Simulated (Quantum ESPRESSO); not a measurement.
# BaO (Fm-3m): converging a phonon run, part 2 of 8

Aim: how the phonons of BaO (Fm-3m) move with one setting, and at what cost.

Quantum ESPRESSO 7.5; DFT LDA, scalar-relativistic, plane waves, PseudoDojo norm-conserving pseudopotentials.

So far. Step 2 (A probe with smearing): A gap of 1.8 eV opens on this mesh, so the crystal is taken as an insulator; the start stands at -2.1 GPa. Step 4 (Ground state): The cell stands at -0.009 GPa, close enough for phonons. The relaxed cell has a = 5.452 Å (conventional setting).

The database entry behind the starting cell differs from later determinations by our own check (about 0.7 % short), so it need not match the best structure at ambient conditions.

### 5. Zone-centre response

At q = 0 one unit cell holds all displacements; symmetry groups them into irreducible representations that are solved one by one. The response to a field gives ε∞ and the Born charges, which polar modes need.

ph.in

```
phonons
&inputph
   prefix = 'x'
   outdir = './tmp'
   fildyn = 'g.dyn'
   tr2_ph = 1.0d-18
   epsil = .true.
/
0.000000000000 0.000000000000 0.000000000000
```

The run is started by

```
$ OMP_NUM_THREADS=1 mpirun -n 8 ph.x -nk 8 -in ph.in > ph.out
```

Output:

```text
[banners, grids, parts of the stress and lines that vanish by symmetry left out]
[banner, memory and clock lines left out]
Program PHONON v.7.5

     ./tmp/x.save/

     IMPORTANT: XC functional enforced from input :
     Exchange-correlation= PW
                           (   1   4   0   0   0   0   0)
     Any further DFT definition will be discarded
     Please, verify this is what you really want

     G-vector sticks info

     Reading collected, re-writing distributed wavefunctions in ./tmp/

     Number and degeneracy of irreps per q-point
       N         xq(1)         xq(2)         xq(3)   N irreps
       1   0.000000000   0.000000000   0.000000000       2
        3   3

     Calculation of q =    0.0000000   0.0000000   0.0000000

     phonons

     bravais-lattice index     =            2
     lattice parameter (alat)  =      10.3026  a.u.
     unit-cell volume          =     273.3910 (a.u.)^3
     number of atoms/cell      =            2
     number of atomic types    =            2
     kinetic-energy cut-off    =      84.0000  Ry
     charge density cut-off    =     336.0000  Ry
     convergence threshold     =      1.0E-18
     beta                      =       0.7000
     number of iterations used =            4
     Exchange-correlation= PW
                           (   1   4   0   0   0   0   0)

     celldm(1)=   10.30263  celldm(2)=    0.00000  celldm(3)=    0.00000
     celldm(4)=    0.00000  celldm(5)=    0.00000  celldm(6)=    0.00000

     crystal axes: (cart. coord. in units of alat)
               a(1) = ( -0.5000  0.0000  0.5000 )
               a(2) = (  0.0000  0.5000  0.5000 )
               a(3) = ( -0.5000  0.5000  0.0000 )

     reciprocal axes: (cart. coord. in units 2 pi/alat)
               b(1) = ( -1.0000 -1.0000  1.0000 )
               b(2) = (  1.0000  1.0000  1.0000 )
               b(3) = ( -1.0000  1.0000 -1.0000 )

     Atoms inside the unit cell:

     Cartesian axes

     site n.  atom      mass           positions (alat units)
        1  Ba    137.3270   tau(    1) = (    0.00000    0.00000    0.00000  )
        2  O      15.9990   tau(    2) = (   -0.50000    0.50000    0.50000  )

     Computing dynamical matrix for
                    q = (   0.0000000   0.0000000   0.0000000 )

     49 Sym.Ops. (with q -> -q+G )

     G cutoff =  903.3908  (  28475 G-vectors)     FFT grid: ( 45, 45, 45)
     number of k points=    72
                       cart. coord. in units 2pi/alat
        k(    1) = (   0.0000000   0.0000000   0.0000000), wk =   0.0011574
        k(    2) = (  -0.0833333   0.0833333  -0.0833333), wk =   0.0092593
        k(    3) = (  -0.1666667   0.1666667  -0.1666667), wk =   0.0092593
        [... further k-points left out ...]

     PseudoPot. # 1 for Ba read from file:
     ./pseudo/Ba.upf
     Pseudo is Norm-conserving + core correction, Zval = 10.0
     Using radial grid of 1912 points,  6 beta functions with:
                l(1) =   0
                l(2) =   0
                l(3) =   1
                l(4) =   1
                l(5) =   2
                l(6) =   2

     PseudoPot. # 2 for O  read from file:
     ./pseudo/O.upf
     Pseudo is Norm-conserving + core correction, Zval =  6.0
     Using radial grid of  926 points,  5 beta functions with:
                l(1) =   0
                l(2) =   0
                l(3) =   1
                l(4) =   1
                l(5) =   2

     Mode symmetry, O_h (m-3m)  point group:

     Electric field:
     Dielectric constant
     Born effective charges as d Force / d E

     Atomic displacements:
     There are    2 irreducible representations

     Representation     1      3 modes -  To be done

     Representation     2      3 modes -  To be done

     Alpha used in Ewald sum =   2.8000

     Electric Fields Calculation

      iter #   1   av.it.:   6.9
      thresh= 1.000E-02 alpha_mix =  0.700 |ddv_scf|^2 =  3.062E-08

      iter #   2   av.it.:  13.2
      thresh= 1.750E-05 alpha_mix =  0.700 |ddv_scf|^2 =  1.982E-09

      iter #   3   av.it.:  13.1
      thresh= 4.452E-06 alpha_mix =  0.700 |ddv_scf|^2 =  2.875E-11

      iter #   4   av.it.:  13.2
      thresh= 5.362E-07 alpha_mix =  0.700 |ddv_scf|^2 =  1.144E-12

      iter #   5   av.it.:  12.6
      thresh= 1.070E-07 alpha_mix =  0.700 |ddv_scf|^2 =  3.245E-14

      iter #   6   av.it.:  12.9
      thresh= 1.801E-08 alpha_mix =  0.700 |ddv_scf|^2 =  1.089E-16

      iter #   7   av.it.:  13.3
      thresh= 1.044E-09 alpha_mix =  0.700 |ddv_scf|^2 =  5.475E-18

      iter #   8   av.it.:  13.4
      thresh= 2.340E-10 alpha_mix =  0.700 |ddv_scf|^2 =  6.599E-21

     End of electric fields calculation

          Dielectric constant in cartesian axis

          (       4.328509947      -0.000000000      -0.000000000 )
          (      -0.000000000       4.328509947       0.000000000 )
          (      -0.000000000       0.000000000       4.328509947 )

          Effective charges (d Force / dE) in cartesian axis without acoustic sum rule applied (asr)

           atom    1  Ba    Mean Z*:        2.79628
      Ex  (        2.79628       -0.00000        0.00000 )
      Ey  (       -0.00000        2.79628       -0.00000 )
      Ez  (        0.00000       -0.00000        2.79628 )
           atom    2  O     Mean Z*:       -2.79645
      Ex  (       -2.79645        0.00000        0.00000 )
      Ey  (        0.00000       -2.79645       -0.00000 )
      Ez  (        0.00000       -0.00000       -2.79645 )

          Effective charges Sum: Mean:       -0.00016
             -0.00016       -0.00000        0.00000
             -0.00000       -0.00016       -0.00000
              0.00000       -0.00000       -0.00016

          Effective charges (d Force / dE) in cartesian axis with asr applied:
           atom    1  Ba    Mean Z*:        2.79637
      E*x (        2.79637       -0.00000        0.00000 )
      E*y (       -0.00000        2.79637        0.00000 )
      E*z (        0.00000        0.00000        2.79637 )
           atom    2  O     Mean Z*:       -2.79637
      E*x (       -2.79637        0.00000       -0.00000 )
      E*y (        0.00000       -2.79637       -0.00000 )
      E*z (       -0.00000       -0.00000       -2.79637 )

     Representation #   1 modes #   1   2   3

     Self-consistent Calculation

      iter #   1   av.it.:   7.1
      thresh= 1.000E-02 alpha_mix =  0.700 |ddv_scf|^2 =  4.651E-07

      iter #   2   av.it.:  13.6
      thresh= 6.820E-05 alpha_mix =  0.700 |ddv_scf|^2 =  1.697E-08

      iter #   3   av.it.:  13.6
      thresh= 1.303E-05 alpha_mix =  0.700 |ddv_scf|^2 =  2.265E-10

      iter #   4   av.it.:  13.5
      thresh= 1.505E-06 alpha_mix =  0.700 |ddv_scf|^2 =  5.180E-12

      iter #   5   av.it.:  13.4
      thresh= 2.276E-07 alpha_mix =  0.700 |ddv_scf|^2 =  6.511E-14

      iter #   6   av.it.:  13.1
      thresh= 2.552E-08 alpha_mix =  0.700 |ddv_scf|^2 =  1.869E-16

[...]
End of self-consistent calculation

     Convergence has been achieved

     Representation #   2 modes #   4   5   6

     Self-consistent Calculation

[...]
iter #   2   av.it.:  13.5
      thresh= 4.100E-05 alpha_mix =  0.700 |ddv_scf|^2 =  1.326E-08

      iter #   3   av.it.:  13.3
      thresh= 1.151E-05 alpha_mix =  0.700 |ddv_scf|^2 =  1.601E-10

      iter #   4   av.it.:  13.3
      thresh= 1.265E-06 alpha_mix =  0.700 |ddv_scf|^2 =  1.557E-13

      iter #   5   av.it.:  13.1
      thresh= 3.946E-08 alpha_mix =  0.700 |ddv_scf|^2 =  5.495E-15

      iter #   6   av.it.:  13.7
      thresh= 7.413E-09 alpha_mix =  0.700 |ddv_scf|^2 =  7.302E-17

      iter #   7   av.it.:  13.6
      thresh= 8.545E-10 alpha_mix =  0.700 |ddv_scf|^2 =  2.109E-18

      iter #   8   av.it.:  13.3
      thresh= 1.452E-10 alpha_mix =  0.700 |ddv_scf|^2 =  1.812E-20

     End of self-consistent calculation

     Convergence has been achieved

     Number of q in the star =    1
     List of q in the star:
          1   0.000000000   0.000000000   0.000000000

          Dielectric constant in cartesian axis

          (       4.328509947      -0.000000000      -0.000000000 )
          (      -0.000000000       4.328509947       0.000000000 )
          (      -0.000000000       0.000000000       4.328509947 )

          Effective charges (d Force / dE) in cartesian axis without acoustic sum rule applied (asr)

           atom    1  Ba    Mean Z*:        2.79628
      Ex  (        2.79628       -0.00000        0.00000 )
      Ey  (       -0.00000        2.79628       -0.00000 )
      Ez  (        0.00000       -0.00000        2.79628 )
           atom    2  O     Mean Z*:       -2.79645
      Ex  (       -2.79645        0.00000        0.00000 )
      Ey  (        0.00000       -2.79645       -0.00000 )
      Ez  (        0.00000       -0.00000       -2.79645 )

          Effective charges Sum: Mean:       -0.00016
             -0.00016       -0.00000        0.00000
             -0.00000       -0.00016       -0.00000
              0.00000       -0.00000       -0.00016

          Effective charges (d Force / dE) in cartesian axis with asr applied:
           atom    1  Ba    Mean Z*:        2.79637
      E*x (        2.79637       -0.00000        0.00000 )
      E*y (       -0.00000        2.79637        0.00000 )
      E*z (        0.00000        0.00000        2.79637 )
           atom    2  O     Mean Z*:       -2.79637
      E*x (       -2.79637        0.00000       -0.00000 )
      E*y (        0.00000       -2.79637       -0.00000 )
      E*z (       -0.00000       -0.00000       -2.79637 )

     Diagonalizing the dynamical matrix

     q = (    0.000000000   0.000000000   0.000000000 )

 **************************************************************************
     freq (    1) =       0.024870 [THz] =       0.829559 [cm-1]
     freq (    2) =       0.024870 [THz] =       0.829559 [cm-1]
     freq (    3) =       0.024870 [THz] =       0.829559 [cm-1]
     freq (    4) =       2.935693 [THz] =      97.924182 [cm-1]
     freq (    5) =       2.935693 [THz] =      97.924182 [cm-1]
     freq (    6) =       2.935693 [THz] =      97.924182 [cm-1]
 **************************************************************************

     Mode symmetry, O_h (m-3m)  point group:

     freq (   1-   3) =          0.8  [cm-1]   --> T_1u G_15  G_4- I
     freq (   4-   6) =         97.9  [cm-1]   --> T_1u G_15  G_4- I
```

Run time: 4.6 min. Hardware: 8 MPI ranks of Intel Xeon at 2.70GHz, shared host; 37 min of CPU time.

Read from the output:

```
miss of the charge sum rule                                       : 1.70e-4 e
largest acoustic frequency at the zone centre before the sum rule : 0.83 cm⁻¹
highest optical zone-centre mode (no LO-TO term)                  : 97.92 cm⁻¹
lowest optical zone-centre mode                                   : 97.92 cm⁻¹
mean high-frequency dielectric constant                           : 4.329
largest Born charge in size (third of the trace)                  : 2.796 e
```

Born charge (rows field, columns displacement), before the sum rule (e), principal values of the symmetric part by kind of site:

| atom | atoms with these values | low | middle | high | mean |
| --- | --- | --- | --- | --- | --- |
| Ba1 | 1 | 2.80 | 2.80 | 2.80 | 2.80 |
| O2 | 1 | -2.80 | -2.80 | -2.80 | -2.80 |

In full for Ba1:

```
2.80 0.00 0.00
0.00 2.80 0.00
0.00 0.00 2.80
```

High-frequency dielectric tensor:

```
4.33 0.00 0.00
0.00 4.33 0.00
0.00 0.00 4.33
```

The acoustic modes at Γ come out as far as 0.8 cm⁻¹ from zero, where they should vanish, a small numerical error; the Born charges miss their sum rule by 1.7e-4 e, which is good.

### 6. Modes with the sum rule

A rigid shift of the crystal must cost nothing, but grids and finite bases break this; the acoustic sum rule is imposed before the matrix is diagonalised again. With Born charges the intensities follow, and the static dielectric tensor.

dynmat.in

```
&input
   fildyn = 'g.dyn'
   asr = 'simple'
   fileig = 'dynmat.eig'
   lperm = .true.
/
```

The run is started by

```
$ dynmat.x -in dynmat.in > dynmat.out
```

Output:

```text
[banner, memory and clock lines left out]
Program DYNMAT v.7.5

     Reading Dynamical Matrix from file g.dyn
     ...Force constants read
     ...epsilon and Z* read
     A direction for q was not specified:TO-LO splitting will be absent

     Polarizability (A^3 units)
     multiply by 0.474045 for Clausius-Mossotti correction
        10.730688   -0.000000   -0.000000
        -0.000000   10.730688    0.000000
        -0.000000    0.000000   10.730688

     IR activities are in (D/A)^2/amu units

# mode   [cm-1]    [THz]      IR
    1      0.00    0.0000    0.0000
    2      0.00    0.0000    0.0000
    3      0.00    0.0000    0.0000
    4     97.89    2.9348   12.5899
    5     97.89    2.9348   12.5899
    6     97.89    2.9348   12.5899

Electronic dielectric permittivity tensor (relative, adimensional)
         4.328510   -0.000000   -0.000000
        -0.000000    4.328510    0.000000
        -0.000000    0.000000    4.328510

 ... with zone-center polar mode contributions
        73.490764    0.000000    0.000000
         0.000000   73.490764    0.000000
         0.000000    0.000000   73.490764
```

Run time: 0.7 s. Hardware: 1 thread.

Numbers from this step:

```
highest optical zone-centre mode (no LO-TO term) : 97.89 cm⁻¹
lowest optical zone-centre mode                  : 97.89 cm⁻¹
mean static dielectric constant                  : 73.49
```

Unit eigenvectors of the mass-weighted matrix after the sum rule; no LO-TO term. Modes at Γ, with each element's share of the kinetic energy:

| mode | frequency (cm⁻¹) | symmetry | Ba % | O % |
| --- | --- | --- | --- | --- |
| 1 | 0.0 | acoustic | 90 | 10 |
| 2 | 0.0 | acoustic | 90 | 10 |
| 3 | 0.0 | acoustic | 90 | 10 |
| 4 | 97.9 | T1u | 10 | 90 |
| 5 | 97.9 | T1u | 10 | 90 |
| 6 | 97.9 | T1u | 10 | 90 |

Displacements in mode 5 (97.9 cm⁻¹), the largest set to 1:
```
Ba1  0.00  0.00 -0.12
O2   0.00  0.00  1.00
```

Degenerate modes summed, no LO-TO term. Infrared lines, with heights relative to the strongest:

| position (cm⁻¹) | lines merged | label | IR intensity, relative |
| --- | --- | --- | --- |
| 98 | 3 | T1u | 100 |

Static dielectric tensor (ions relaxed, fixed cell):

```
73.49  0.00  0.00
 0.00 73.49  0.00
 0.00  0.00 73.49
```

The rule moves no optical mode by more than 0.1 cm⁻¹.

### 7. Modes along a direction of q (1 0 0)

A longitudinal polar mode sets up a macroscopic field that stiffens it; the term hangs on the direction from which q goes to zero.

dynmat.in

```
&input
   fildyn = 'g.dyn'
   asr = 'simple'
   fileig = 'dynmat.eig'
   q(1) = 1.0
   q(2) = 0.0
   q(3) = 0.0
/
```

The run is started by

```
$ dynmat.x -in dynmat.in > dynmat.out
```

Output:

```text
[banner, memory and clock lines left out]
Program DYNMAT v.7.5

     Reading Dynamical Matrix from file g.dyn
     ...Force constants read
     ...epsilon and Z* read

     Polarizability (A^3 units)
     multiply by 0.474045 for Clausius-Mossotti correction
        10.730688   -0.000000   -0.000000
        -0.000000   10.730688    0.000000
        -0.000000    0.000000   10.730688

     IR activities are in (D/A)^2/amu units

# mode   [cm-1]    [THz]      IR
    1      0.00    0.0000    0.0000
    2      0.00    0.0000    0.0000
    3      0.00    0.0000    0.0000
    4     97.89    2.9348   12.5899
    5     97.89    2.9348   12.5899
    6    403.37   12.0928   12.5899
```

Elapsed: 0.67 s, on 1 thread.

Numbers from this step:

| Property | Result |
| --- | --- |
| highest mode moved by the LO-TO term | 403.4 cm⁻¹ |

Zone-centre frequencies as printed; negative means imaginary. Modes:

| mode | frequency (cm⁻¹) |
| --- | --- |
| 1 | 0 |
| 2 | 0 |
| 3 | 0 |
| 4 | 97.89 |
| 5 | 97.89 |
| 6 | 403.4 |

The field moves one mode, from 98 to 403 cm⁻¹; the others stay.

### 8. Self-consistent run for the response, cutoff 29 Ry

Energy, stress and frequencies converge at unlike rates, so the cutoff is scanned on the frequencies themselves.

scf.in

```
&control
   calculation = 'scf'
   prefix = 'x'
   outdir = './tmp'
   pseudo_dir = './pseudo'
   tprnfor = .true.
   tstress = .true.
/
&system
   ibrav = 2
   celldm(1) = 10.30262882
   nat = 2
   ntyp = 2
   ecutwfc = 29.0
   occupations = 'fixed'
   nbnd = 10
/
&electrons
   conv_thr = 1.0d-12
   mixing_beta = 0.7
   electron_maxstep = 100
/
ATOMIC_SPECIES
 Ba    137.3270  Ba.upf
 O      15.9990  O.upf
ATOMIC_POSITIONS crystal
 Ba     0.000000000   0.000000000   0.000000000
 O      0.500000000   0.500000000   0.500000000
K_POINTS automatic
 12 12 12 0 0 0
```

The run is started by

```
$ OMP_NUM_THREADS=1 mpirun -n 8 pw.x -nk 8 -in scf.in > scf.out
```

Output:

```text
[banners, grids, parts of the stress and lines that vanish by symmetry left out]
[banner, memory and clock lines left out]
Program PWSCF v.7.5

[...]
kinetic-energy cutoff     =      29.0000  Ry
     charge density cutoff     =     116.0000  Ry
     scf convergence threshold =      1.0E-12
[...]
Exchange-correlation= SLA  PW   NOGX NOGC
                           (   1   4   0   0   0   0   0)
[...]
48 Sym. Ops., with inversion, found
[...]
number of k points=    72
[...]
End of self-consistent calculation
[...]
highest occupied, lowest unoccupied level (ev):     9.0933   10.7636
!    total energy              =     -88.92203295 Ry
[...]
convergence has been achieved in  11 iterations
[...]
atom    1 type  1   force =     0.00000000    0.00000000    0.00000000
     atom    2 type  2   force =     0.00000000    0.00000000    0.00000000
     Total force =     0.000000     Total SCF correction =     0.000000
[...]
total   stress  (Ry/bohr**3)                   (kbar)     P=     -686.81
[...]
XML data file, charge density, pseudopotentials, collected wavefunctions
```

Elapsed: 2.8 s, on 8 MPI ranks; 20 s of CPU time.

### 9. Linear response at Γ, cutoff 29 Ry

It starts from a fresh copy of the ground state of step 8.

Edit ph.in of step 5 so:

```diff
@@ -4,3 +4,3 @@
    outdir = './tmp'
-   fildyn = 'g.dyn'
+   fildyn = 's.dyn'
    tr2_ph = 1.0d-18
```

The run is started by

```
$ OMP_NUM_THREADS=1 mpirun -n 8 ph.x -nk 8 -in ph.in > ph.out
```

Output:

```text
[banners, grids, parts of the stress and lines that vanish by symmetry left out]
[banner, memory and clock lines left out]
Program PHONON v.7.5

[...]
Exchange-correlation= PW
                           (   1   4   0   0   0   0   0)
[...]
kinetic-energy cut-off    =      29.0000  Ry
     charge density cut-off    =     116.0000  Ry
     convergence threshold     =      1.0E-18
[...]
Exchange-correlation= PW
                           (   1   4   0   0   0   0   0)
[...]
q = (   0.0000000   0.0000000   0.0000000 )
     49 Sym.Ops. (with q -> -q+G )
     G cutoff =  311.8849  (   5769 G-vectors)     FFT grid: ( 25, 25, 25)
     number of k points=    72
[...]
Mode symmetry, O_h (m-3m)  point group:
[...]
Dielectric constant
[...]
End of electric fields calculation
          Dielectric constant in cartesian axis
          (       4.565424855       0.000000000      -0.000000000 )
[...]
Ey  (        0.00000        2.79722       -0.00000 )
      Ez  (        0.00000       -0.00000        2.79722 )
           atom    2  O     Mean Z*:       -2.73441
      Ex  (       -2.73441       -0.00000       -0.00000 )
      Ey  (        0.00000       -2.73441        0.00000 )
      Ez  (       -0.00000        0.00000       -2.73441 )
          Effective charges Sum: Mean:        0.06281
[...]
Effective charges (d Force / dE) in cartesian axis with asr applied:
           atom    1  Ba    Mean Z*:        2.76582
[...]
atom    2  O     Mean Z*:       -2.76582
[...]
q = (    0.000000000   0.000000000   0.000000000 )
[...]
freq (    1) =      -3.163776 [THz] =    -105.532217 [cm-1]
     freq (    2) =      -3.163776 [THz] =    -105.532217 [cm-1]
     freq (    3) =      -3.163776 [THz] =    -105.532217 [cm-1]
     freq (    4) =       0.623739 [THz] =      20.805695 [cm-1]
     freq (    5) =       0.623739 [THz] =      20.805695 [cm-1]
     freq (    6) =       0.623739 [THz] =      20.805695 [cm-1]
[...]
Mode symmetry, O_h (m-3m)  point group:
     freq (   1-   3) =       -105.5  [cm-1]   --> T_1u G_15  G_4- I
     freq (   4-   6) =         20.8  [cm-1]   --> T_1u G_15  G_4- I
```

The job ended after 29 s (8 MPI ranks; 3.7 min of CPU time).

### 10. Ground state, cutoff 42 Ry

Edit scf.in of step 8 so:

```diff
@@ -13,3 +13,3 @@
    ntyp = 2
-   ecutwfc = 29.0
+   ecutwfc = 42.0
    occupations = 'fixed'
```

The run is started by

```
$ OMP_NUM_THREADS=1 mpirun -n 8 pw.x -nk 8 -in scf.in > scf.out
```

Output:

```text
[banners, grids, parts of the stress and lines that vanish by symmetry left out]
[banner, memory and clock lines left out]
Program PWSCF v.7.5

[...]
kinetic-energy cutoff     =      42.0000  Ry
     charge density cutoff     =     168.0000  Ry
     scf convergence threshold =      1.0E-12
[...]
Exchange-correlation= SLA  PW   NOGX NOGC
                           (   1   4   0   0   0   0   0)
[...]
48 Sym. Ops., with inversion, found
[...]
number of k points=    72
[...]
End of self-consistent calculation
[...]
highest occupied, lowest unoccupied level (ev):     9.0175   10.6733
!    total energy              =     -89.42895613 Ry
[...]
convergence has been achieved in  14 iterations
[...]
atom    1 type  1   force =     0.00000000    0.00000000   -0.00000000
     atom    2 type  2   force =    -0.00000000   -0.00000000    0.00000000
     Total force =     0.000000     Total SCF correction =     0.000000
[...]
total   stress  (Ry/bohr**3)                   (kbar)     P=     -280.63
[...]
XML data file, charge density, pseudopotentials, collected wavefunctions
```

Wall time 5.1 s (8 MPI ranks).

[end of part 2 of 8]

[Host names and launcher messages were left out of these logs when they were recorded.]

[Logs are printed without paths, hosts, clocks, repeated set-up lines and the standing remarks that a program may print on its own settings, such as how far it seeks lower states.]

[Hosts, paths, dates, database ids (printed as entryN), source tags and the programs' standing remarks are cut or masked in the printed files.]
